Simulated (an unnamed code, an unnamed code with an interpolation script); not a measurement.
Planning a run of the unnamed code on Na3P (P6_3/mmc). The input:

```yaml
crystal:
  lattice:
    - [4.98, 0.0, 0.0]
    - [-2.49, 4.3128065108, 0.0]
    - [0.0, 0.0, 8.797]
  atoms:
    - { symbol: Na, position: [0.0, 0.0, 0.25] }
    - { symbol: Na, position: [0.0, 0.0, 0.75] }
    - { symbol: Na, position: [0.3333333333, 0.6666666667, 0.583] }
    - { symbol: Na, position: [0.6666666667, 0.3333333333, 0.083] }
    - { symbol: Na, position: [0.3333333333, 0.6666666667, 0.917] }
    - { symbol: Na, position: [0.6666666667, 0.3333333333, 0.417] }
    - { symbol: P, position: [0.3333333333, 0.6666666667, 0.25] }
    - { symbol: P, position: [0.6666666667, 0.3333333333, 0.75] }
kpoints:
  mp_grid: { grid: [6, 6, 2] }
  band_path:
    path:
      - [[0.0, 0.0, 0.0], [0.5, 0.0, 0.0], [0.33333333, 0.33333333, 0.0], [0.0, 0.0, 0.0], [0.0, 0.0, 0.5], [0.5, 0.0, 0.5], [0.33333333, 0.33333333, 0.5], [0.0, 0.0, 0.5]]
      - [[0.5, 0.0, 0.5], [0.5, 0.0, 0.0]]
      - [[0.33333333, 0.33333333, 0.5], [0.33333333, 0.33333333, 0.0]]
    npoints: 10
hamiltonian:
  xc: hse06
  pseudopotentials: { kind: paw, paw: { folder: soft_1 } }
scf:
  occupations: { method: fixed }
  n_extra_bands: 6
output:
  eigenvalues: true
```

```sh
dft run input.yaml --threads 2 --pin off --max-ram 92160MiB --backend cuda --events-out ev --progress --plain --runs-dir out --devices 1 --max-vram 13GiB
```

**Question.** How long will it take on 1 × NVIDIA H100 80GB HBM3 (shared by 6 runs) with 2 threads of AMD EPYC 7R13 (Zen 3), shared host, and how much memory?

It took 4 min; on shared hardware allow 2 min to 8 min. Peak host memory was 1.4 GiB. The sizes that set the cost: 3695 plane waves a state, 14 irreducible k points and 15 SCF cycles.

Exact exchange couples every pair of k points and filled bands, so it costs far more than a semilocal run.

[Paths, hosts, dates, memory and timing lines, banners, echoed tables and standing remarks are left out of the program output.]

[Logs are printed without paths, hosts, clocks, repeated set-up lines and the standing remarks that a program may print on its own settings, such as how far it seeks lower states.]

[Runs of the session that timed out or met a known fault of the program may be left out.]

[Hosts, paths, dates, database ids (printed as entryN), source tags and the programs' standing remarks are cut or masked in the printed files.]
